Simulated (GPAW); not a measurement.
## BaO (Fm-3m): ε∞ against the local-field cutoff

The size of the dielectric matrix of BaO (Fm-3m) is raised step by step, on the same bands.

Symmetry: Fm-3m, No. 225, cubic system. Conventional cell: a = 5.500 Å, b = 5.500 Å, c = 5.500 Å, α = 90.00°, β = 90.00°, γ = 90.00°. Ba on site a has 6 O at 2.75 Å as nearest neighbours. O on site b has 6 Ba at 2.75 Å as nearest neighbours.

Method: GPAW 26.7.0, PBE, RPA, k-mesh 11×11×11, Lorentzian half width 0.15 eV.

Launch of the response step: `OMP_NUM_THREADS=1 python df.py`. The series took 2.4 min in all, its band step included, on 1 thread of Arm Neoverse V1 (shared host).

| cutoff (eV) | time of the step (s) | ε∞ |
| --- | --- | --- |
| 40 | 11 | 4.0913 |
| 60 | 13 | 4.0747 |
| 100 | 15 | 4.0443 |
| 150 | 20 | ? |

The number of plane waves grows as cutoff^(3/2); a common extrapolation takes the result as linear in its inverse.

Working, on the rows shown:

| x = cutoff^(−3/2) (eV^−3/2) | y = ε∞ |
| --- | --- |
| 0.00395285 | 4.0913 |
| 0.00215166 | 4.0747 |
| 0.001 | 4.0443 |

Means: x̄ = 0.0023682, ȳ = 4.0701. Σ(x − x̄)(y − ȳ) = 6.790e-05, Σ(x − x̄)² = 4.430e-06. Slope = 6.790e-05 / 4.430e-06 = 15.33; intercept = ȳ − slope · x̄ = 4.0338. The line misses the rows shown by at most 0.0079.

What does the fit predict for the withheld row, and how well does it do?

At x = 0.00054433 the line gives y = 4.0421. The run gave 4.0370, so the extrapolation is off by 0.0051, 9 % of the range in the table. The law describes these rows poorly: it misses even the rows shown by over a tenth of the range.

Refitted with all rows, the slope is 16.34 and the intercept 4.0306. The line reaches 4.031 at infinite cutoff, 0.2 % from the last run, while the last two runs differ by 0.18 %. ε∞ moves in steps as shells of reciprocal vectors enter, so the limit is good only to about the larger of these. The cell comes from an older database entry, whose edges can be off by a per cent or so. Excitons are left out; PBE gaps are as a rule too small. The values come from a sum over the points of one k-mesh and carry its error, which grows as the direct gap shrinks. This version of GPAW has incomplete matrix elements in the optical limit, which can lower ε − 1 by up to a tenth where first-row anions or d states rule. Spin-orbit coupling is left out.
